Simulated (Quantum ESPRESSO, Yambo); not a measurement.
BN (Qingsongite), treated twice.

```xyz
2
Lattice="0.0000 1.8075 1.8075 1.8075 0.0000 1.8075 1.8075 1.8075 0.0000" Properties=species:S:1:pos:R:3 pbc="T T T"
B     0.0000    0.0000    0.0000
N     0.9037    0.9038    0.9037
```

The cell and positions come from the Crystallography Open Database and are kept as given unless a step says otherwise.

The first (Yambo, G0W0 on PBE, norm-conserving files, 6×6×6 mesh, 53 bands, screening to 210.9 eV, Godby-Needs plasmon pole) moved the gap on the mesh from 4.53 eV to 5.95 eV.

Question: What gap does the second give (Yambo, evGW on PBE, norm-conserving files, 6×6×6 mesh, 53 bands, screening to 210.9 eV, Godby-Needs plasmon pole, carried to self-consistency)?

6.54 eV, that is +0.59 eV from the first. Updating W too weakens the screening and widens the gap further.

The 6×6×6 mesh is coarse for this cell, which bears on the long-range parts of exchange and screening.

Wall times in the study that this comes from, which may hold more runs than are used here (PBE, BN, 2 atoms, cutoff 72 Ry), all on 4 MPI ranks of Arm Neoverse V1, shared host:

| program | run | k-mesh | bands | runs | wall time |
| --- | --- | --- | --- | --- | --- |
| Quantum ESPRESSO's pw.x | SCF | 10×10×10 | – | 1 | 2.3 s |
| Quantum ESPRESSO's pw.x | states at fixed density | 6×6×6 | 53 | 1 | 2 s |

Each time is that of one step. Some steps read the files of earlier runs, which need not all be listed here.

[Paths, hosts, dates, memory and timing lines, banners, echoed tables and standing remarks are left out of the program output.]

[Logs are printed without paths, hosts, clocks, repeated set-up lines and the standing remarks that a program may print on its own settings, such as how far it seeks lower states.]

[Runs of the session that timed out or met a known fault of the program may be left out.]

[Hosts, paths, dates, database ids (printed as entryN), source tags and the programs' standing remarks are cut or masked in the printed files.]

[This study's Quantum ESPRESSO runs used version 7.5.]
